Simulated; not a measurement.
## Magnetic state of EuAl4 from several starts: cost of one run

PBE; plane-wave spin-polarised DFT, collinear, default PAW files, self-consistent single point. The cell holds 10 atoms.

This order needs a doubled cell of 10 atoms.

The input, input.yaml:

```yaml
crystal:
  lattice:
    - [-2.16793605, 2.16793605, 5.59596076]
    - [4.3358721, -4.3358721, 11.19192152]
    - [2.16793605, 2.16793605, -5.59596076]
  atoms:
    - { symbol: Eu, position: [0.0, 0.0, 0.0], spin: 7.0 }
    - { symbol: Eu, position: [0.0, 0.5, 0.0], spin: -7.0 }
    - { symbol: Al, position: [0.75, 0.125, 0.5] }
    - { symbol: Al, position: [0.75, 0.625, 0.5] }
    - { symbol: Al, position: [0.25, 0.375, 0.5] }
    - { symbol: Al, position: [0.25, 0.875, 0.5] }
    - { symbol: Al, position: [0.61421814, 0.30710907, 0.0] }
    - { symbol: Al, position: [0.61421814, 0.80710907, 0.0] }
    - { symbol: Al, position: [0.38578186, 0.19289093, 0.0] }
    - { symbol: Al, position: [0.38578186, 0.69289093, 0.0] }
magnetization:
  spin_polarized: true
kpoints:
  mp_grid: { grid: [14, 7, 14] }
hamiltonian:
  xc: pbe
scf:
  occupations: { method: fermi_dirac, width: 0.05 }
checkpoint:
  write: ground.run
  compress: false
  write_wavefunctions: false
  write_every: 100000
```

On the command line:

```sh
dft run input.yaml --threads 4 --pin off --max-ram 8192MiB --backend cpu --events-out ev --progress --plain --runs-dir out
```

The cutoff in use is 420 eV. For reference, a run of the same kind (10 atoms, 228 k-points, 46 bands, 4,141 plane waves and two spins; 11 SCF cycles) took 66 s and 2.6 GiB on the same hardware.

In doubt: warnings of the run leave room for a lower electronic state, so energies may not be the lowest and differences between runs may mislead.

Q: Estimate wall time and peak memory on 4 threads of Arm Neoverse V2, shared host.

A cutoff of 420 eV is a sphere of radius 10.5 Å⁻¹, so a cell of 210 Å³ holds about V·G³/6π² = 4,112 plane waves. Symmetry cuts the 14×7×14 mesh from 1372 to 372 points. The run has 372 k-points, 46 bands, 4,115 plane waves and two spins. Taking the work of a cycle as k-points × spins × bands × plane waves, that is 1.6 times the reference, or 1.8 min at the reference's 11 cycles. The run needed as many. One copy of the wavefunctions takes 2.1 GiB at 16 bytes a coefficient, against 1.3 GiB in the reference; grids, projectors and work arrays come on top. Measured: about 100 s, with a peak of 3.6 GiB. The estimate holds within 25 %.

[Logs and program files are shortened in this print: banners, set-up blocks, solver, clock and traceback lines can be left out without a mark of their own.]

[Logs are printed without paths, hosts, clocks, repeated set-up lines and the standing remarks that a program may print on its own settings, such as how far it seeks lower states.]

[Hosts, paths, dates, database ids (printed as entryN), source tags and the programs' standing remarks are cut or masked in the printed files.]

[Where a cell is said to come from a database of computed structures, the database is the Materials Project.]
